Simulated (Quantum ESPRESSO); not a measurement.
## MgS (Niningerite): pressure against volume, fitted and tested on a withheld row

System: MgS (Niningerite), 1 Mg and 1 S in the cell, space group Fm-3m. From the study “MgS (Niningerite): the optical phonon under strain”.

Method: DFT PBE, scalar-relativistic, plane waves, GBRV ultrasoft pseudopotentials (Quantum ESPRESSO 7.5). Settings shared by all rows: cutoff 55 Ry, 8×8×8 k-mesh, fixed occupations, SCF threshold 1.00e-12 Ry.

Each row is one run; the cell is scaled evenly and the fractional positions agree within 0.0002.

Computed values, one withheld (times on 4 MPI ranks of Intel Xeon Platinum 8375C at 2.90GHz (Ice Lake), shared host):

| volume (Å³/atom) | pressure (GPa) | time |
| --- | --- | --- |
| 16.787 | 5.229 | 5.2 s |
| 17.323 | 2.428 | 5.6 s |
| 17.858 | ? | 5.7 s |
| 18.394 | -2.038 | 5.6 s |
| 18.93 | -3.810 | 5.7 s |

What pressure should the row at volume = 17.858 Å³/atom hold? Fit a suitable law to the other rows.

**Law.** The bulk modulus is B = −dP/d ln V, and it changes with volume, so the pressure is fitted as a parabola in u = ln(V/17.858). In symbols, P = c0 + c1 u + c2 u², with pressure in GPa.

**Fit.** Least squares on 4 rows gives c0 = 0.025867, c1 = -74.6181 and c2 = 152.679.

| volume (Å³/atom) | u | computed | fit | computed − fit |
| --- | --- | --- | --- | --- |
| 16.787 | -0.061847 | 5.229 | 5.2248 | 0.0042 |
| 17.323 | -0.030416 | 2.428 | 2.4367 | -0.0087 |
| 18.394 | 0.029573 | -2.038 | -2.0473 | 0.0093 |
| 18.93 | 0.058296 | -3.810 | -3.8052 | -0.0048 |

At V = 17.858, where u = 0, the slope gives B = −dP/d ln V = 74.6 GPa. The fit crosses zero pressure at u = 3.5e-4, V = 17.86 Å³/atom.

**Prediction.** At volume = 17.858 Å³/atom, u = 0, so the law predicts 0.0259 GPa. The computed value is 0.026 GPa, within one unit of its last digit of the prediction. The row lies between fitted rows, so this is an interpolation.

[Hosts, paths, dates, database ids (printed as entryN), source tags and the programs' standing remarks are cut or masked in the printed files.]
